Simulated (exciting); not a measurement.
# Spin-orbit splitting of the lanthanum 3d level from the doublets of barium and caesium

In a photoemission spectrum the 3d level of lanthanum appears as two lines, 3d(5/2) and 3d(3/2). Their separation is needed when one of them is hidden. In nickel-containing lanthanum oxides, for example, the Ni 2p(3/2) line falls on La 3d(3/2), and the hidden line has to be placed from the free one. We estimate the separation from the doublets of the two preceding elements, and then place both lines about their common centre of gravity.

## From the spin-orbit term to a fourth-power law

For an electron in a central potential energy $V(r)$, the leading relativistic coupling of spin and orbit is

$$H_{\mathrm{so}}=\xi\,\mathbf l\cdot\mathbf s,\qquad \xi=\frac{\hbar^2}{2m^2c^2}\left\langle\frac1r\frac{dV}{dr}\right\rangle ,$$

with $\mathbf l$ and $\mathbf s$ in units of $\hbar$. We treat it to first order. The product $\mathbf l\cdot\mathbf s$ equals $l/2$ for $j=l+\tfrac12$ and $-(l+1)/2$ for $j=l-\tfrac12$, so the splitting is

$$\Delta=\xi\left(l+\tfrac12\right).$$

The two levels hold $2l+2$ and $2l$ states. Weighted with these numbers the shifts cancel, and the centre of gravity stays where it was.

The second approximation replaces the field inside the atom by that of a point charge $Z^*=Z-\sigma$, and the orbital by the hydrogen-like one for the same charge. Then $(1/r)\,dV/dr=Z^*e^2/(4\pi\varepsilon_0r^3)$ and

$$\langle r^{-3}\rangle=\frac{Z^{*3}}{a_B^3\,n^3\,l(l+\frac12)(l+1)},$$

which together give

$$\Delta=\frac{\alpha^2\,\mathrm{Ry}}{n^3l(l+1)}\,(Z-\sigma)^4\equiv K(Z-\sigma)^4 .$$

For constant $\sigma$, $\Delta^{1/4}$ is linear in $Z$. One known doublet fixes $\sigma$, and a second shows whether it drifts.

This $\sigma$ is a fitted quantity. Spin-orbit coupling weighs the field close to the nucleus, so $\sigma$ is smaller than the screening that fixes the binding energy. It also absorbs the higher relativistic terms, whose relative size is of order $(\alpha Z^*)^2$, roughly a tenth here.

## Data

The doublets of Ba and Cs are computed values, taken from the core levels of ground-state calculations on two compounds. The core states solve the Dirac equation in the self-consistent LDA potential. Starting structures of one or more of the runs used in this note came from the Crystallography Open Database and the Materials Project.

| quantity | symbol | value | unit | origin |
| --- | --- | --- | --- | --- |
| principal quantum number | $n$ | 3 | – | label of the shell |
| orbital quantum number | $l$ | 2 | – | label of the shell |
| atomic number of La | $Z$ | 57 | – | periodic table |
| atomic number of Ba | $Z_a$ | 56 | – | periodic table |
| 3d spin-orbit splitting of Ba from the Dirac core levels of an all-electron ground-state calculation on BaThO₃ | $\Delta_a$ | 15.7 | eV | computed [1] |
| atomic number of Cs | $Z_b$ | 55 | – | periodic table |
| 3d spin-orbit splitting of Cs from the Dirac core levels of an all-electron ground-state calculation on CsLuS₂ | $\Delta_b$ | 14.3 | eV | computed [1] |

[1] Computed: exciting, all-electron LAPW+lo DFT, LDA, ZORA valence, Dirac core, self-consistent field.

Constants: $hc$ = 1239.8 eV nm; $e^2/4\pi\varepsilon_0$ = 14.4 eV Å; $\mathrm{Ry}$ = 13.606 eV.

## Working the numbers

**Prefactor.** With $\hbar c=hc/2\pi$ and 1 nm = 10 Å,

$$\alpha=\frac{e^2}{4\pi\varepsilon_0\hbar c}=\frac{14.4\ \text{eV Å}\times2\pi}{1239.8\times10\ \text{eV Å}}=0.007298,$$

$$K=\frac{0.007298^2\times13.606\ \text{eV}}{3^3\times2\times3}=4.473\times10^{-6}\ \text{eV}.$$

**Screening.** Solving the fourth-power law for $\sigma$ gives, for Ba and Cs,

$$\sigma_a=56-\left(\frac{15.7}{4.473\times10^{-6}}\right)^{1/4}=12.72,$$

$$\sigma_b=55-\left(\frac{14.3}{4.473\times10^{-6}}\right)^{1/4}=12.72 .$$

**Splitting of La.** With the constant of the nearer element, Ba,

$$\Delta^{(1)}=4.473\times10^{-6}\ \text{eV}\times(57-12.72)^4=17.2\ \text{eV}.$$

A drift of $\sigma$ is expected in general, because outer electrons penetrate the core and the shell contracts as $Z$ grows. Taken as linear through the two elements,

$$\sigma(Z)=\sigma_a+(\sigma_b-\sigma_a)\frac{Z-Z_a}{Z_b-Z_a}=12.72+0=12.72,$$

so $\Delta^{(2)}=17.2$ eV as well.

La lies outside the pair, so this second value is an extrapolation, and it magnifies the rounding of the inputs. A change $\delta\sigma$ alters $\Delta$ by the fraction $-4\,\delta\sigma/Z^*$. The last printed digit of each doublet leaves a doubt of about 0.03 to 0.04 in its $\sigma$. At worst these add to about 0.1 in the extrapolated constant, which is less than 0.2 eV in $\Delta$. A drift between Cs and Ba smaller than their two doubts together cannot be seen in the data.

**Positions of the lines.** The spin-orbit constant is

$$\xi=\frac{17.2\ \text{eV}}{2+\frac12}=6.88\ \text{eV}.$$

The $j=5/2$ electrons are the less strongly bound, so their line has the lower binding energy. Measured from the centre of gravity on the binding-energy scale,

$$\delta_+=-\frac{\xi l}{2}=-6.88\ \text{eV},\qquad \delta_-=+\frac{\xi(l+1)}{2}=10.3\ \text{eV}.$$

The areas follow the numbers of states:

$$\frac{I_+}{I_-}=\frac{l+1}{l}=\frac32=1.50 .$$

| step | symbol | value | unit |
| --- | --- | --- | --- |
| fine-structure constant | $\alpha$ | 0.007298 | – |
| prefactor | $K$ | 4.473×10⁻⁶ | eV |
| screening constant from Ba | $\sigma_a$ | 12.72 | – |
| screening constant from Cs | $\sigma_b$ | 12.72 | – |
| splitting with the screening constant of the nearer element | $\Delta^{(1)}$ | 17.2 | eV |
| screening constant, taken as linear in Z through the two neighbours | $\sigma(Z)$ | 12.72 | – |
| splitting with that constant | $\Delta^{(2)}$ | 17.2 | eV |
| spin-orbit constant | $\xi$ | 6.88 | eV |
| binding energy of the j = 5/2 line from the centre of gravity | $\delta_{+}$ | −6.88 | eV |
| binding energy of the j = 3/2 line from the centre of gravity | $\delta_{-}$ | 10.3 | eV |
| ratio of the areas | $I_+/I_-$ | 1.50 | – |

## Comparison

| quantity | model | reference value | unit | model less reference |
| --- | --- | --- | --- | --- |
| splitting, two-element screening, against measurement (La 3d5/2 - 3d3/2 core-level splitting) | 17.2 | 16.9 (a) | eV | +0.30 (+1.8 %) |
| splitting, one-element screening, against the same measurement | 17.2 | 16.9 (a) | eV | +0.30 (+1.8 %) |
| splitting, against the relativistic core of a calculation on LaGaO₃ | 17.2 | 17.2 (b) | eV | 0 (+0.0 %) |

(a) Measured: "Preparation of Monolithic LaFeO3 and Catalytic Oxidation of Toluene" (2023, PubMed Central 10253606); XPS; hydrothermal precursor calcined at 800 C; 800 °C calcined powder; difference of main-peak positions, each split by charge-transfer satellites; other samples give 16.7 to 17 eV; not quite like for like: off stoichiometric.

(b) Full calculation, as in [1].

The estimate agrees with the Dirac core levels computed for LaGaO₃ to the printed digit. Since the Ba and Cs doublets come from the same level of theory, this tests only the step from one element to the next, and that step holds.

The measured separation in LaFeO₃ powder is 0.30 eV smaller, and the estimate also lies slightly above the range found for other samples. The LaGaO₃ result shows that the screening rule is not the main source of this difference, because the direct calculation misses by the same amount. The cause must lie in what the estimate and the direct calculation share, or in the measurement. Besides the LDA potential and the relaxation around the core hole, which a ground-state calculation leaves out, there are two candidates.

- **Magnetic interaction between the electrons.** A Dirac core in an electrostatic potential leaves it out. It reduces the splitting of inner shells, so its sign fits; its size is not worked out here. If leaving it out raises the Ba and Cs doublets by a common factor, the linear law for $\Delta^{1/4}$ passes that factor on to La in full. This cause is argued, not shown.
- **The reading of the spectrum.** Each measured line is split by charge transfer into a main peak and satellites, and the reference is the distance between main peaks. If the satellite structure differs between the two lines, this distance is not the distance between their centres of gravity. A shift of some tenths of an eV is conceivable, but its sign is open.

The model is safest for a deep shell and a short step in $Z$. It fails when an open valence shell couples to the core hole by exchange, as in the lanthanides with occupied 4f states, where each line spreads into a multiplet.

## Use in fitting a spectrum

In a nickel-containing lanthanum oxide, we would fit the free 3d(5/2) line with its satellites, then place a copy 17.2 eV higher in binding energy with two thirds of the area. What remains in that region is assigned to nickel.

For identifying the lines, an error of 0.3 eV is harmless. For subtraction it is not. The steepest slope of a Gaussian is about 1.4 times its height divided by its full width at half maximum, so with a width of roughly 2 eV a misplacement of 0.3 eV leaves a false residue of about a fifth of the line's height. If the nickel signal is weak, the separation should be measured on a nickel-free lanthanum oxide and held fixed; a core doublet changes little between compounds. The estimate then serves as the starting value of that fit.

Wall times in the study that this comes from, which may hold more runs than are used here (exciting, SCF, LDA, LAPW, k-mesh 3×3×3), on shared hosts:

| formula | atoms | hardware | wall time |
| --- | --- | --- | --- |
| BaThO3 | 5 | 2 MPI ranks of Arm Neoverse V1 | 93 s |
| CsLuS2 | 4 | 2 MPI ranks of Arm Neoverse V1 | 58 s |
| LaGaO3 | 10 | 2 MPI ranks of Arm Neoverse V2 | 3.7 min |
